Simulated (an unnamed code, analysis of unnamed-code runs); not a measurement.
## monolayer As2Se3 with As_Se (site 1)

Question: what does As_Se (site 1) cost in monolayer As2Se3, which spin state does it take, and where do its states lie against the vacuum level? Model: a cell of 30 host atoms with 1 Se taken out and 1 As put in, with vacuum above and below.

Program: the unnamed code. Level of theory: plane-wave PAW DFT, PBE; supercells relaxed in a periodic cell with vacuum, the primitive cell and the final single points with the Coulomb interaction cut along the normal. Results are calculated unless marked as measured.

## Step 1: The structure

The cell holds 30 atoms: 13 As and 17 Se. Cell: a = 13.647 Å, b = 12.059 Å, c = 33.000 Å, α = 90.0°, β = 90.0°, γ = 90.0°. It derives from As2Se3 (As2Se3 monolayer (from P2_1/c)), repeated 3×1×1. Vacuum lies along c. Nearest the centre at fractional (0.450, 0.422, 0.456): As18 at 0.00 Å, As12 at 2.41 Å, As14 at 2.45 Å, As24 at 3.51 Å, Se20 at 3.53 Å, Se10 at 3.74 Å, Se6 at 3.75 Å, Se16 at 3.75 Å.

As a file:

```xyz
30
Lattice="13.6470 0.0564 0.0000 -0.0482 12.0586 0.0000 0.0000 0.0000 33.0000" Properties=species:S:1:pos:R:3
As    0.0127    0.0077   15.8353
As    2.2631    6.0464   17.1647
As    2.2494    9.4267   17.1636
As   -0.0010    3.3880   15.8364
Se    1.5573   10.3688   15.0558
Se    3.8559    4.3489   17.9442
Se    3.8286   11.1371   17.9428
Se    1.5782    5.0983   15.0572
Se    1.4252    1.7032   16.9158
Se    3.6756    7.7419   16.0842
As    4.5617    0.0265   15.8353
As    6.8121    6.0652   17.1647
As    6.7984    9.4455   17.1636
As    4.5481    3.4068   15.8364
Se    6.1063   10.3876   15.0558
Se    8.4049    4.3677   17.9442
Se    8.3776   11.1559   17.9428
As    6.1272    5.1172   15.0572
Se    5.9742    1.7220   16.9158
Se    8.2246    7.7607   16.0842
As    9.1107    0.0453   15.8353
As   11.3611    6.0840   17.1647
As   11.3474    9.4643   17.1636
As    9.0971    3.4256   15.8364
Se   10.6553   10.4064   15.0558
Se   12.9539    4.3865   17.9442
Se   12.9266   11.1747   17.9428
Se   10.6762    5.1360   15.0572
Se   10.5232    1.7408   16.9158
Se   12.7736    7.7795   16.0842
```

The cell's shortest repeat is 12.1 Å.

## Step 2: The perfect sheet

One layer is cut from the bulk crystal and relaxed, atoms and in-plane cell, with the Coulomb interaction cut along the normal so that the layer doesn't feel its images.

The input, cell/input.yaml:

```yaml
crystal:
  lattice:
    - [4.490684, 0.0, 0.0]
    - [-0.097444, 12.053628, 0.0]
    - [0.0, 0.0, 27.120959]
  atoms:
    - { symbol: As, position: [0.0, 0.0, 0.4798683] }
    - { symbol: As, position: [0.5, 0.5, 0.5201317] }
    - { symbol: As, position: [0.5069415, 0.7784357, 0.5275097] }
    - { symbol: As, position: [0.0069415, 0.2784357, 0.4724903] }
    - { symbol: Se, position: [0.3510323, 0.8624726, 0.4518878] }
    - { symbol: Se, position: [0.8510323, 0.3624727, 0.5481122] }
    - { symbol: Se, position: [0.8531497, 0.9191958, 0.5575378] }
    - { symbol: Se, position: [0.3531497, 0.4191958, 0.4424622] }
    - { symbol: Se, position: [0.312089, 0.1438026, 0.5166762] }
    - { symbol: Se, position: [0.812089, 0.6438026, 0.4833238] }
  periodic: [true, true, false]
basis:
  ecutwfc: 420
  xc_grid: 2
hamiltonian:
  xc: pbe
kpoints:
  mp_grid: { grid: [7, 3, 1] }
scf:
  occupations: { method: fermi_dirac, width: 0.02 }
  max_iter: 60
relax:
  f_tol: 0.005
  max_steps: 60
  cell: {}
output:
  forces: true
checkpoint:
  write: "../cell.run"
  compress: false
  write_wavefunctions: false
  write_every: 100000
```

Launch:

```sh
> dft run input.yaml --threads 4 --pin off --max-ram 15073MiB --backend cpu --events-out ev --progress --plain --runs-dir out
```

Numbers of over 12 decimals in the logs are rounded to 6 here.

The log of the run:

```text
[... repeated set-up lines and file paths are left out, and long positions are rounded to six places ...]
Warning: crystal.periodic: the lattice vector that does not repeat stood 0.000° off the slab's normal, 27.121 Å along it as the deck builds it. [...]
Warning: the atoms were moved onto the symmetric positions of the space group found under crystal.symmetry.tolerance 1.0e-5 (fractional; [...]
crystal.periodic: the lattice vector that does not repeat stood 0.000° off the slab's normal, 27.121 Å along it as the deck builds it. [...]
Engine: dft, aarch64-unknown-linux-gnu
Pseudopotentials: kind: paw
Pseudopotential: As, paw, valence charge 15, recommended cutoff 420 eV (normal), As.paw
Pseudopotential: Se, paw, valence charge 16, recommended cutoff 420 eV (normal), Se.paw
Functional definition: PBE
  parameter kappa = 0.804
  parameter beta = 0.066725
  exchange = pbe_x(kappa = kappa, mu = beta*pi^2/3)
  correlation = pbe_c(beta = beta)
Crystal: 10 atoms, lattice volume = 1626.140 Å³
Basis set: ecut = 420 eV, 31841 PW (Γ), exchange–correlation on 64×162×432 points (8 copies of the dense FFT grid, shifted against one another)
Bands: 94, of which v1, the nominal top of the filled ones, is band 78 counted from 1 (77 counted from 0)
Symmetry: 2 space group operations
Space group: Pc (ITA 7), of the structure as read, at distance tolerance 1.2e-4 Å
k-points: 11 of 21 (time reversal used)
Non-local potential: As, projectors of the file, l = 0: 2, l = 1: 2, l = 2: 3, l = 3: 1
Non-local potential: Se, projectors of the file, l = 0: 2, l = 1: 2, l = 2: 3, l = 3: 1
PAW form: soft (Blöchl's): semilocal exchange-correlation on the pseudo side does not see the compensation charge
PAW one-centre angular grid: As, 590 points (default); XC on 64 Gauss nodes
PAW one-centre angular grid: Se, 590 points (default); XC on 64 Gauss nodes
Initial density: superposition of atomic densities (neutral atoms: chi_scale 0, normalization atom), corrected by the library's trained network
Initial wavefunctions: pseudopotential atomic-orbital guess
Functional: x = pbe(κ = 0.804, μ = 0.219515), c = pbe(β = 0.066725)
SCF iter   1: F=—  HF=-52240.102827 eV  |F-HF|=—  |Δ(HF+E_count)|=         —  Δρ=7.31e-4  dr2=1.61e-2  ethr=1.77e-3  ⟨swp⟩=8.8  Hψ=4044  notcnv=0  defer=32
preconditioner: auto → Resta (q_TF=auto, 1.846 Å⁻¹)  ε∞=1.5  [insulator: Δε(μ)=1.714 eV  Ē_g=9.415 eV  σ=0.020 eV  W_gap=1.00  n_scr=184 (ndim 8)  ℏωp=6.9 eV  f_vac=0.806  D(μ)=0.00/eV (n_scr^D=0)  ε∞_Penn≈1.5  vacuum switching on, ρ_ref=6.4e-3 e/Å³]
SCF iter   2: F=—  HF=-52240.094908 eV  |F-HF|=—  |Δ(HF+E_count)|=   7.92e-3  Δρ=4.27e-4  dr2=3.71e-3  ethr=1.03e-5  ⟨swp⟩=3.3  Hψ=2059  notcnv=0  defer=110
[...]
basis re-selected at this cell: Δ(F+E_penalty+E_count) = -2.936e-4 eV, ΔP = +0.000 N/m vs the last step (what re-selecting the basis moved, of the pressure what is left beyond the Pulay correction that the steps carried, after the strain that the cell walked [...]
SCF converged after 8 iterations
Free energy (F): -52240.139843 eV
Harris-Foulkes:  -52240.139843 eV  (|F-HF|=3.21e-9)
Internal energy: -52240.139843 eV  (E = F + TS)
E sigma→0 (E₀):  -52240.139843 eV
Fermi energy:    -4.605950 eV
--- Per-component energies (eV) ---
  E_band       = -5399.313486
  E_kinetic    = 1110.076229
  E_local      = -273623.479845  (includes V_loc(G=0)·N_el)
  E_nonlocal   = -6253.177327
  E_hartree    = 136011.066720
  E_xc         = -936.214096
  E_vxc        = -897.213601  (∫ρ·V_xc dr)
  E_paw        = -18807.610665  (= ΣΔE_a)
  E_vpaw       = 2242.350776  (= ΣTr[D̂ρ^β])
  E_aug_tail   = -0.003580  (compensation charges beyond the density's cutoff)
  E_ewald      = 110259.202723
  E_smearing   = -0.000000  (= −TS)
  E_closure    = -0.000000  (closes the sum)
  Σ components = -52240.139843   (vs F -52240.139843, Δ=0.00e0)
--- Forces (eV/Å), atoms counted from 1 ---
  atom   1  As    -0.00149368    -0.00406018    -0.00115072
  atom   2  As    -0.00149368    -0.00406018     0.00115072
  atom   3  As    -0.00150865     0.00402217     0.00130998
  atom   4  As    -0.00150865     0.00402217    -0.00130998
  atom   5  Se    -0.00036441     0.00151913     0.00093470
  atom   6  Se    -0.00036441     0.00151913    -0.00093470
  atom   7  Se    -0.00034246    -0.00160140    -0.00054329
  atom   8  Se    -0.00034246    -0.00160140     0.00054329
  atom   9  Se     0.00370928     0.00012034     0.00114272
  atom  10  Se     0.00370928     0.00012034    -0.00114272
  max |Σ_I F_I| component: 1.53e-7 eV/Å
--- 2D stress c σ (N/m, compression-positive) ---
        0.005472      -0.000870       0.000000
       -0.000870       0.001395       0.000000
        0.000000       0.000000       0.000000
  P = ½ c Tr σ = 0.0034 N/m
--- Relaxed structure (8 steps of the walk, 8 accepted, 1 SCFs on fresh bases) ---
  F+E_penalty+E_count = -52240.13984255 eV   max|allowed force component| = 4.060e-3 eV/Å   (the final SCF, on the basis selected at the relaxed cell)
  cell:  # Å, volume = 1647.9696 Å³
    - [4.549005, 0.018806, 0.0]
    - [-0.048231, 12.058628, 0.0]
    - [0.0, 0.0, 30.041921]
  atoms:
    - { symbol: As, position: [0.002797, 0.000633, 0.429259] }
    - { symbol: As, position: [0.502797, 0.500633, 0.473512] }
    - { symbol: As, position: [0.502769, 0.780953, 0.473474] }
    - { symbol: As, position: [0.002769, 0.280953, 0.429297] }
    - { symbol: Se, position: [0.351451, 0.859319, 0.403313] }
    - { symbol: Se, position: [0.851451, 0.359319, 0.499458] }
    - { symbol: Se, position: [0.851406, 0.922249, 0.499410] }
    - { symbol: Se, position: [0.351406, 0.422249, 0.403360] }
    - { symbol: Se, position: [0.314789, 0.140753, 0.465226] }
    - { symbol: Se, position: [0.814789, 0.640753, 0.437545] }
```

Wall time 5.1 min (4 threads of Arm Neoverse V2, shared host); peak memory 3.6 GiB; 20 min of CPU time.

The in-plane vectors went from 4.491 and 12.054 Å, as in the bulk, to 4.549 and 12.059 Å; the layer is 2.89 Å thick between its outer atoms.

## Step 3: Does the sheet stay flat and symmetric?

The defect-free supercell is relaxed from atoms displaced by 0.08 Å at random. A buckling or a charge-density wave of the sheet itself would otherwise be counted to the defect.

The input, pristine.relax/input.yaml:

```yaml
crystal:
  lattice:
    - [13.6470149618, 0.0564181402, 0.0]
    - [-0.0482314388, 12.0586280568, 0.0]
    - [0.0, 0.0, 15.0]
  atoms:
    - { symbol: As, position: [0.0009321935, 0.0006332142, 0.4556850006] }
    - { symbol: As, position: [0.1675988602, 0.5006332142, 0.5443149994] }
    - { symbol: As, position: [0.1675896649, 0.7809531014, 0.544238562] }
    - { symbol: As, position: [0.0009229983, 0.2809531014, 0.455761438] }
[... 20 atom lines left out ...]
    - { symbol: Se, position: [0.7838171024, 0.8593190043, 0.4037206489] }
    - { symbol: Se, position: [0.950483769, 0.3593190043, 0.5962793511] }
    - { symbol: Se, position: [0.9504688221, 0.9222486641, 0.5961845601] }
    - { symbol: Se, position: [0.7838021555, 0.4222486641, 0.4038154399] }
    - { symbol: Se, position: [0.7715963837, 0.1407527661, 0.5277199555] }
    - { symbol: Se, position: [0.9382630504, 0.6407527661, 0.4722800445] }
basis:
  ecutwfc: 420
  xc_grid: 2
hamiltonian:
  xc: pbe
kpoints:
  mp_grid: { grid: [1, 1, 1] }
scf:
  occupations: { method: fermi_dirac, width: 0.01 }
  max_iter: 60
output:
  forces: true
relax:
  f_tol: 0.015
  max_steps: 100
  random_displacement: { amplitude: 0.08, seed: 8542 }
```

The log of the run:

```text
[...]
Crystal: 30 atoms, lattice volume = 2468.505 Å³
Basis set: ecut = 420 eV, 48279 PW (Γ), exchange–correlation on 192×162×216 points (8 copies of the dense FFT grid, shifted against one another)
Bands: 281, of which v1, the nominal top of the filled ones, is band 234 counted from 1 (233 counted from 0)
Symmetry: 1 space group operations
k-points: 1
[...]
SCF iter   1: F=—  HF=-156719.535394 eV  |F-HF|=—  |Δ(HF+E_count)|=         —  Δρ=1.06e-3  dr2=4.52e-2  ethr=1.77e-3  ⟨swp⟩=6.0  Hψ=1005  notcnv=0  defer=9
[...]
SCF iter   7: F=-156719.540682 eV  HF=-156719.540679 eV  |F-HF|=2.74e-6  |Δ(HF+E_count)|=   5.05e-6  Δρ=7.73e-6  dr2=2.35e-6  ethr=1.20e-9  ⟨swp⟩=3.0  Hψ=822  notcnv=0
SCF 1 converged in 7 iterations: F = -156719.540682 eV  dr2 = 2.35e-6
[...]
- { symbol: Se, position: [0.282606, 0.924874, 0.595265] }
    - { symbol: Se, position: [0.116645, 0.424910, 0.404345] }
    - { symbol: Se, position: [0.104116, 0.140091, 0.527593] }
    - { symbol: Se, position: [0.270949, 0.640046, 0.471925] }
    - { symbol: As, position: [0.335265, -0.000461, 0.454308] }
    - { symbol: As, position: [0.501842, 0.499394, 0.545623] }
    - { symbol: As, position: [0.501830, 0.780680, 0.545473] }
    - { symbol: As, position: [0.335297, 0.280536, 0.454350] }
    - { symbol: Se, position: [0.448908, 0.855137, 0.404534] }
    - { symbol: Se, position: [0.615805, 0.355143, 0.595055] }
[...]
- { symbol: As, position: [0.668599, -0.000613, 0.453879] }
    - { symbol: As, position: [0.835615, 0.499455, 0.545207] }
    - { symbol: As, position: [0.835616, 0.780754, 0.545176] }
    - { symbol: As, position: [0.668515, 0.280725, 0.454037] }
[...]
- { symbol: Se, position: [0.949611, 0.924879, 0.594787] }
    - { symbol: Se, position: [0.782451, 0.424857, 0.404395] }
    - { symbol: Se, position: [0.770216, 0.140012, 0.527369] }
    - { symbol: Se, position: [0.937100, 0.640062, 0.471528] }
[key lines of the parts left out:]
SCF converged after 8 iterations
Free energy (F): -156720.503784 eV
Fermi energy:    -0.754562 eV
```

Wall time 49 s (4 threads); peak memory 2.3 GiB; 3.2 min of CPU time.

At the zone centre alone the symmetric supercell lies within 2 meV an atom of the primitive cell's dense mesh.

It ends 0.026 eV below the symmetric cell, so the symmetric sheet is kept as the host.

## Step 4: Band edges against the vacuum level

With the interaction cut along the normal, the potential far from the sheet is the zero of energy, so band edges and defect states of different cells share one scale, as long as a cell has no dipole along the normal.

The input, host/input.yaml:

```yaml
crystal:
  lattice:
    - [4.5490049873, 0.0188060467, 0.0]
    - [-0.0482314388, 12.0586280568, 0.0]
    - [0.0, 0.0, 33.0]
  atoms:
    - { symbol: As, position: [0.0027965806, 0.0006332142, 0.4798568185] }
    - { symbol: As, position: [0.5027965806, 0.5006332142, 0.5201431815] }
    - { symbol: As, position: [0.5027689948, 0.7809531014, 0.5201084373] }
    - { symbol: As, position: [0.0027689948, 0.2809531014, 0.4798915627] }
    - { symbol: Se, position: [0.3514513071, 0.8593190043, 0.4562366586] }
    - { symbol: Se, position: [0.8514513071, 0.3593190043, 0.5437633414] }
    - { symbol: Se, position: [0.8514064664, 0.9222486641, 0.5437202546] }
    - { symbol: Se, position: [0.3514064664, 0.4222486641, 0.4562797454] }
    - { symbol: Se, position: [0.3147891511, 0.1407527661, 0.5125999798] }
    - { symbol: Se, position: [0.8147891511, 0.6407527661, 0.4874000202] }
  periodic: [true, true, false]
basis:
  ecutwfc: 420
  xc_grid: 2
hamiltonian:
  xc: pbe
kpoints:
  mp_grid: { grid: [3, 1, 1] }
  band_path: { path: [VBM, CBM], npoints: 1 }
scf:
  occupations: { method: fixed }
  max_iter: 60
output:
  forces: true
  eigenvalues: true
  write_potential: true
  volumetric_format: npy
```

The log of the run:

```text
[...]
Crystal: 10 atoms, lattice volume = 1810.237 Å³
Basis set: ecut = 420 eV, 35417 PW (Γ), exchange–correlation on 64×162×450 points (8 copies of the dense FFT grid, shifted against one another)
Bands: 94, of which v1, the nominal top of the filled ones, is band 78 counted from 1 (77 counted from 0)
Symmetry: 2 space group operations
[...]
k-points: 2 of 3 (time reversal used)
[...]
SCF iter   1: F=—  HF=-52240.163046 eV  |F-HF|=—  |Δ(HF+E_count)|=         —  Δρ=6.52e-4  dr2=1.10e-2  ethr=1.77e-3  ⟨swp⟩=6.5  Hψ=634  notcnv=0  defer=26
[...]
SCF iter   8: F=-52240.159172 eV  HF=-52240.159172 eV  |F-HF|=4.87e-8  |Δ(HF+E_count)|=   8.12e-7  Δρ=8.82e-7  dr2=3.79e-8  ethr=5.46e-11  ⟨swp⟩=15.5  Hψ=1279  notcnv=0
SCF 1 converged in 8 iterations: F = -52240.159172 eV  dr2 = 3.79e-8
[...]
NSCF: frozen V_eff on 20 k-points
[...]
WARN: The output density's exchange-correlation potential varies sharply where the density is thin. Do not read a vacuum level from v_tot or v_xc, or from such a field of the output density. [...]
SCF converged after 8 iterations
an eigenvalue changed by more than its tolerance at an iteration that met the thresholds in force, so the SCF went on 1 time: the last check found none over its tolerance
Free energy (F): -52240.159172 eV
[...]
Internal energy: -52240.159172 eV  (E = F + TS)
E sigma→0 (E₀):  -52240.159172 eV
Fermi energy:    -5.601945 eV
[...]
--- Forces (eV/Å), atoms counted from 1 ---
  atom   1  As     0.08536728    -0.01893643     0.02503237
  atom   2  As     0.08536728    -0.01893643    -0.02503237
  atom   3  As     0.08531542     0.01962414    -0.02492495
  atom   4  As     0.08531542     0.01962414     0.02492495
  atom   5  Se    -0.02218172    -0.04255817     0.01337450
  atom   6  Se    -0.02218172    -0.04255817    -0.01337450
  atom   7  Se    -0.02262617     0.04228262    -0.01295834
  atom   8  Se    -0.02262617     0.04228262     0.01295834
  atom   9  Se    -0.12586665    -0.00042151     0.01026028
  atom  10  Se    -0.12586665    -0.00042151    -0.01026028
  max |Σ_I F_I| component: 1.87e-5 eV/Å
--- Band table (eV) ---
[...]
° read free of the cell's end (the report's vacuum.weakly_bound_levels)
```

It took 6.2 min on 4 threads; peak memory 4.7 GiB; 25 min of CPU time.

The band edges were searched for over the zone, on the density of this mesh. The valence top lies 5.50 eV and the conduction bottom 3.71 eV below the vacuum level: a gap of 1.79 eV.

(Part 1 of 3 ends here.)

[Logs are printed without paths, hosts, clocks, repeated set-up lines and the standing remarks that a program may print on its own settings, such as how far it seeks lower states.]

[Hosts, paths, dates, database ids (printed as entryN), source tags and the programs' standing remarks are cut or masked in the printed files.]

[Maps of the electrostatic potential energy from the unnamed code leave out the sawtooth potential of an applied field or a dipole correction, so their vacuum need not be flat.]
